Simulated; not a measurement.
# Charge state +1 of H_i (bond centre, by O) in Li3VO4 (Pmn2_1), part 2 of 2

How does the lattice of Li3VO4 (Pmn2_1) respond to H_i (bond centre, by O) at charge +1, and which states lie at the filling edge? The model is a cell of 96 host atoms with 1 H put in.

Plane-wave PAW DFT, PBEsol; relaxation and single points of a defect supercell at fixed charge in a uniform background.

So far: Set-up; Relaxing the atoms, PBEsol.

## 3. Levels and charges at this geometry

Level of this step: plane-wave PAW DFT, PBEsol; single point of a charged defect supercell on the structure relaxed with PBEsol.

This run also reports how far each state near the gap is spread.

The input, qp1.point/input.yaml:

```yaml
crystal:
  checkpoint: "../qp1.relax_smeared.run"
  host: checkpoint
total_charge: 1
basis:
  ecutwfc: 420
  xc_grid: 2
hamiltonian:
  xc: pbesol
kpoints:
  mp_grid: { grid: [1, 1, 1] }
scf:
  occupations: { method: fermi_dirac, width: 0.01 }
  max_iter: 100
output:
  forces: true
  eigenvalues: true
  charged_corrections:
    epsilon: [3.25, 3.13, 3.33]
    static_epsilon: [6.65, 6.29, 7.7]
    defect_position: [0.456089, 0.29912, 0.278028]
  eigenstates: { localisation: true }
  populations: true
  band_densities: [{ bands: [v1, v1] }, { bands: [c1, c1] }]
  write_density: true
  write_potential: true
  volumetric_format: npy
  elf: true
checkpoint:
  read: "../qp1.relax_smeared.run"
  write: "../qp1.point.run"
  compress: false
  write_wavefunctions: false
  write_every: 100000
```

The run is started by

```sh
dft run input.yaml --threads 4 --pin off --max-ram 7536MiB --backend cpu --events-out ev --progress --plain --runs-dir out
```

Numbers of over 12 decimals in the logs are rounded to 6 here.

The program printed:

```text
[...]
crystal.checkpoint: the structure is that of <dir>, a `relax` run, at its step 19: its result, under pbesol at a charge of 1 e; 97 atoms read, 0 with a starting moment; crystal.structure_sha256 for this input is
[...]
Crystal: 97 atoms, lattice volume = 1005.712 Å³
Basis set: ecut = 420 eV, 19633 PW (Γ), exchange–correlation on 192×120×144 points (8 copies of the dense FFT grid, shifted against one another)
Bands: 373, of which v1, the nominal top of the filled ones, is band 276 counted from 1 (275 counted from 0)
Symmetry: 1 space group operations
[...]
k-points: 1
[...]
Stability of the state it starts from, as read at its close in the unpolarized treatment: not read negative (Ritz values of 1 − χ₀K, real part plus size of imaginary part, from 1.0 to 1.2, by its mixing steps under no symmetry)
[...]
SCF iter   1: F=—  HF=-68980.769023 eV  |F-HF|=—  |Δ(HF+E_count)|=         —  Δρ=1.10e-6  dr2=1.28e-8  ethr=7.34e-12  ⟨swp⟩=4.0  Hψ=894  notcnv=0
[...]
SCF iter   2: F=-68980.769023 eV  HF=-68980.769023 eV  |F-HF|=2.33e-10  |Δ(HF+E_count)|=   3.01e-9  Δρ=7.07e-7  dr2=6.20e-9  ethr=2.32e-12  ⟨swp⟩=6.0  Hψ=1553  notcnv=0
SCF 1 converged in 2 iterations: F = -68980.769023 eV  dr2 = 6.20e-9
[...]
SCF converged after 2 iterations
Free energy (F): -68980.769023 eV
[...]
Internal energy: -68980.769023 eV  (E = F + TS)
E sigma→0 (E₀):  -68980.769023 eV
Fermi energy:    4.789729 eV
[...]
--- Forces (eV/Å), atoms counted from 1 ---
  atom   1  Li     0.00077660    -0.00109130     0.00064430
  atom   2  Li    -0.00074395     0.00107531     0.00160724
  [... 5 atoms left out ...]
  atom   8  Li     0.00063027     0.00333212    -0.00412484
  [... 8 atoms left out ...]
  atom  17  Li     0.00108484     0.00320554     0.00050032
  [... 5 atoms left out ...]
  atom  23  V      0.00475185     0.00083196    -0.00011192
  [... 10 atoms left out ...]
  atom  34  O      0.00103274    -0.00093405    -0.00112015
  [... 3 atoms left out ...]
  atom  38  O     -0.00354398    -0.00186833     0.00729607
  [... 2 atoms left out ...]
  atom  41  O     -0.00097173     0.00021256     0.00042477
  [... 5 atoms left out ...]
  atom  47  O      0.00044749    -0.00122431    -0.00106213
  [... 11 atoms left out ...]
  atom  59  Li    -0.00031608     0.00051106     0.00233516
  [... 35 atoms left out ...]
  atom  95  O      0.00083309     0.00014385    -0.00069545
  [... 1 atom left out ...]
  atom  97  H     -0.00160828    -0.00207077    -0.00684881
  max |Σ_I F_I| component: 2.69e-5 eV/Å
[...]
F Makov-Payne    = n/a  (the rows are of the electrons' constant alone; dft place-levels tells what screens the charge)
[...]
--- Band table (eV) ---
[...]
--- Löwdin populations: 97 sites ---
  site symbol       q [e]
     0     Li      2.2616
     1     Li      2.2642
  [... 5 atoms left out ...]
     7     Li      2.2577
  [... 8 atoms left out ...]
    16     Li      2.2460
  [... 5 atoms left out ...]
    22      V     11.6477
  [... 10 atoms left out ...]
    33      O      6.7227
  [... 3 atoms left out ...]
    37      O      6.7526
  [... 2 atoms left out ...]
    40      O      6.7334
  [... 5 atoms left out ...]
    46      O      6.7202
  [... 11 atoms left out ...]
    58     Li      2.2535
  [... 35 atoms left out ...]
    94      O      6.8210
  [... 1 atom left out ...]
    96      H      0.6692
  spilling = 0.006007 (of n_electrons = 552.000000)
--- Band densities, each state counted as filled ---
  window                                       electrons  max residual (eV)  cut levels
  bands: [v1, v1]                               2.000000             1.9e-9           0
  bands: [c1, c1]                               2.000000             1.7e-5           0
```

Elapsed: 7.5 s, on 4 threads of Intel Xeon Platinum 8259CL at 2.50GHz (Skylake/Cascade Lake), shared host; peak memory 1.4 GiB; 25 s of CPU time.

States next to the filling edge at the first k-point, on the run's own zero (eigenstates.tsv). The participation number counts the atoms that a state is spread over, of 97; bands count from 0.

| spin | band | energy (eV) | occupation | participation | largest share on | share |
| --- | --- | --- | --- | --- | --- | --- |
| both | 270 | 3.035 | 2.00 | 19.2 | O79 | 0.12 |
| both | 271 | 3.051 | 2.00 | 28.7 | O46 | 0.08 |
| both | 272 | 3.081 | 2.00 | 16.8 | O93 | 0.14 |
| both | 273 | 3.088 | 2.00 | 19.0 | O31 | 0.11 |
| both | 274 | 3.125 | 2.00 | 20.4 | O31 | 0.10 |
| both | 275 | 3.140 | 2.00 | 19.3 | O85 | 0.11 |
| both | 276 | 6.437 | 0.00 | 2.1 | V23 | 0.67 |
| both | 277 | 6.615 | 0.00 | 2.1 | V23 | 0.67 |
| both | 278 | 7.092 | 0.00 | 2.5 | V21 | 0.62 |
| both | 279 | 7.128 | 0.00 | 2.9 | V21 | 0.58 |
| both | 280 | 7.211 | 0.00 | 6.3 | V71 | 0.34 |

Under PBEsol at the zone centre alone, the highest filled state is spread over 19 of 97 atoms, and the lowest empty one, 3.30 eV above it, is spread over 2 of 97 atoms.

Valence electrons by atom (Löwdin), nearest atoms first, with the excess over far atoms of the same element, which can also hold differences between inequivalent host sites (the log counts sites from 0):

| atom | distance from the centre (Å) | electrons | excess |
| --- | --- | --- | --- |
| O38 | 0.93 | 6.753 | -0.053 |
| V23 | 0.95 | 11.648 | -0.027 |
| H97 | 1.59 | 0.669 | - |
| O34 | 2.15 | 6.723 | -0.082 |
| O41 | 2.18 | 6.733 | -0.072 |
| O47 | 2.21 | 6.720 | -0.085 |
| Li59 | 2.51 | 2.254 | -0.007 |
| Li8 | 2.56 | 2.258 | -0.003 |

Smooth density of the highest filled band in the ab plane at fractional z = 0.278, through the centre, with atoms of Li and V and O within 0.45 Å of it.

Ten steps, logarithmic in the rise over the least value, from '0' (0.00 × 1e-2 Å⁻³) to '9' (8.09 × 1e-2 Å⁻³), each cell a mean:
```
001112354332100000000002320000001100011
000002456752100000000001100000121000000
000001237631000110000000000002675100000
010000034321001210000000000014775100000
121000111100001100000000000024542000000
121000000000000110000000000012210000012
510010000000001110000000000001100001378
610001110000000000000000000000000002589
310001210000000000000000000000000013577
100146410000000000000000000000000013443
001489720000000000000000000010000001221
003688520000000000000000000110000000000
013454200000000000000000000101100000000
001232000001200000000000000001000000000
000110000014520000000000000000000010000
010000000024410000000000000000001232000
001000000012100000000000000000002562000
122012110000000000010000000000013540000
454244210000000001200000000000012210012
575664310000000001100000000000000000013
664664210000000000000000010000000000024
534543211100000000000001242000000000024
202322233100000000000002451000000000012
```
Columns run along a (13.7 Å), rows up along b (8.3 Å). Atoms in or near the plane, at fractional coordinates: Li at (0.19, 0.13), Li at (0.53, 0.81), Li at (0.87, 0.47), Li at (0.03, 0.31), Li at (0.35, 0.96), Li at (0.70, 0.64), Li at (0.27, 0.56), Li at (0.64, 0.23), Li at (0.95, 0.89), V at (0.11, 0.72), V at (0.44, 0.40), V at (0.78, 0.05), O at (0.32, 0.36), O at (0.65, 0.02) and more.

Smooth density of the lowest empty band in the ab plane at fractional z = 0.278, through the centre, with atoms of Li and V and O within 0.45 Å of it.

Values in units of 1e-1 Å⁻³, 12 rows by 16 columns, each cell a mean:
```
 0.0  0.0  0.0  0.0  0.0  0.0  0.0  0.0  0.0  0.0  0.0  0.0  0.0  0.0  0.0  0.0
 0.0  0.0  0.0  0.0  0.0  0.0  0.0  0.0  0.0  0.0  0.0  0.0  0.0  0.0  0.0  0.0
 0.0  0.0  0.0  0.0  0.0  0.0  0.0  0.0  0.0  0.0  0.0  0.0  0.0  0.0  0.0  0.0
 0.0  0.0  0.0  0.0  0.0  0.0  0.0  0.0  0.0  0.1  0.0  0.0  0.0  0.0  0.0  0.0
 0.0  0.0  0.0  0.0  0.0  0.0  0.0  0.0  0.2  0.6  0.0  0.0  0.0  0.0  0.0  0.0
 0.0  0.0  0.0  0.0  0.0  0.1  0.1  0.4  0.1  0.1  0.0  0.0  0.0  0.0  0.0  0.0
 0.0  0.0  0.0  0.0  0.1  0.5  3.1  6.4 -0.1  0.0  0.0  0.0  0.0  0.0  0.0  0.0
 0.0  0.0  0.0  0.0  0.1  0.5  4.0  5.2  0.0  0.0  0.0  0.0  0.0  0.0  0.0  0.0
 0.0  0.0  0.0  0.0  0.4  0.2  1.8  0.4  0.0  0.0  0.0  0.0  0.0  0.0  0.0  0.0
 0.0  0.0  0.0  0.0  0.1  0.0  0.1  0.1  0.0  0.0  0.0  0.0  0.0  0.0  0.0  0.0
 0.0  0.0  0.0  0.0  0.0  0.0  0.0  0.0  0.0  0.0  0.0  0.0  0.0  0.0  0.0  0.0
 0.0  0.0  0.0  0.0  0.0  0.0  0.0  0.0  0.0  0.0  0.0  0.0  0.0  0.0  0.0  0.0
```
Columns run along a (13.7 Å), rows up along b (8.3 Å). Atoms in or near the plane, at fractional coordinates: Li at (0.19, 0.13), Li at (0.53, 0.81), Li at (0.87, 0.47), Li at (0.03, 0.31), Li at (0.35, 0.96), Li at (0.70, 0.64), Li at (0.27, 0.56), Li at (0.64, 0.23), Li at (0.95, 0.89), V at (0.11, 0.72), V at (0.44, 0.40), V at (0.78, 0.05), O at (0.32, 0.36), O at (0.65, 0.02) and more.

ELF in the ab plane at fractional z = 0.278, through the centre, with atoms of Li and V and O within 0.45 Å of it. It is the smooth field of the valence electrons, not physical close to the nuclei.

Values in units of 1e-1, 12 rows by 16 columns, each cell a mean:
```
1.0 0.7 5.7 7.3 5.8 6.1 2.6 1.9 0.5 5.9 7.5 2.4 4.6 7.4 3.4 3.8
2.4 1.2 5.1 7.4 3.4 2.1 6.8 5.0 3.5 1.8 2.6 3.0 7.4 7.6 3.6 5.3
7.1 4.0 4.5 2.3 1.0 6.7 8.2 3.8 6.0 1.2 0.5 2.9 7.1 4.7 0.7 5.3
6.0 6.5 4.4 2.4 0.9 6.3 6.8 1.4 3.9 6.9 2.1 4.1 0.9 0.5 3.9 7.6
3.5 3.7 6.8 5.2 3.3 1.3 1.1 3.4 7.2 7.8 3.1 4.9 2.8 0.8 3.6 7.8
1.9 7.1 7.5 3.6 6.6 2.0 1.6 3.2 7.1 5.9 0.9 5.7 7.5 2.5 2.9 2.5
1.6 6.5 6.3 0.8 3.3 7.5 4.1 5.5 2.5 1.2 3.8 8.2 6.4 4.6 3.1 0.7
3.6 1.3 0.8 1.5 7.6 6.9 5.0 5.6 2.7 0.8 2.6 6.1 2.7 2.2 6.4 3.6
6.6 2.1 1.4 1.7 7.5 6.1 1.9 5.7 7.4 2.0 5.1 0.7 1.5 7.3 7.7 3.5
3.8 7.5 2.9 3.1 2.2 1.7 5.0 6.1 6.5 2.8 5.5 1.8 1.7 6.5 7.2 1.4
8.0 7.8 3.6 5.0 1.1 0.5 5.7 7.5 3.0 1.3 5.9 5.3 4.9 3.4 1.8 2.1
7.1 4.8 1.1 5.4 6.0 1.8 1.6 1.6 0.5 5.9 7.5 5.2 7.1 3.3 1.7 1.9
```
Columns run along a (13.7 Å), rows up along b (8.3 Å). Atoms in or near the plane, at fractional coordinates: Li at (0.19, 0.13), Li at (0.53, 0.81), Li at (0.87, 0.47), Li at (0.03, 0.31), Li at (0.35, 0.96), Li at (0.70, 0.64), Li at (0.27, 0.56), Li at (0.64, 0.23), Li at (0.95, 0.89), V at (0.11, 0.72), V at (0.44, 0.40), V at (0.78, 0.05), O at (0.32, 0.36), O at (0.65, 0.02) and more.

From the caveats of place-levels on the PBEsol run of this state at the zone centre alone, each cut to its opening words:

- charge +1: it parts from the run at its places by a charge that spreads by about 2.3 Å along one vector (1.7 Å or more is wide), by its potential at epsilon [3.25, 3.13, [...]
- charge +1: its only k-point is the zone centre, where a defect's energies can be off by tenths of an eV or more

## 4. Outcome

```yaml
charge: +1
total_moment: none, the run has no spin polarisation
energy_gained_in_the_first_finished_relaxation_of_this_state_as_set_up: 17.13 eV, from the start as set up
largest_displacement_from_the_places_given_at_the_start: 1.59 Å
neighbours_of_h97: O 1.02, O 1.70, Li 1.81, Li 2.12, V 2.26, Li 2.33 Å
highest_filled_state_at_the_first_k_point: spread over 19 of 97 atoms
lowest_empty_state_at_the_first_k_point: 3.30 eV above it, spread over 2 of 97 atoms
```

**Reading.** At charge +1 the cell relaxes by 17.13 eV from its start (a figure that depends in part on that start) in its first finished relaxation; after the last one (PBEsol) atoms stand up to 1.59 Å from the places given at the start; at the first k-point the highest filled state is spread over 19 of 97 atoms and the lowest empty one lies 3.30 eV above it. place-levels (PBEsol) holds charge +1 at 0 μB. The energy fell by 17.129 eV from the randomly displaced start; against the sites as typed, H97 ends farthest off, by 1.59 Å, once the mean shift is taken out. H97 ends 1.59 Å from where it was put, so the defect's name tells the start alone. Against a neutral run at the same places, place-levels reads the difference in charge as wide (2.25 Å where it is widest against the cell, wide from 1.70 Å); the carrier so read can be that of either run. Limits: sampling at the zone centre alone can move energies of charged and open-shell states by tenths of an eV or more in cells of this size; the images are only 8.3 Å apart; PBEsol makes the gap too small and tends to spread out bound carriers.

[Logs are printed without paths, hosts, clocks, repeated set-up lines and the standing remarks that a program may print on its own settings, such as how far it seeks lower states.]

[Hosts, paths, dates, database ids (printed as entryN), source tags and the programs' standing remarks are cut or masked in the printed files.]

[A defect's name tells the site on which it was built; relaxed atoms can leave that site.]

[For some hosts the program warned that the k-mesh of the response run may be too coarse for force constants and the static dielectric constant; such warnings are not shown here.]
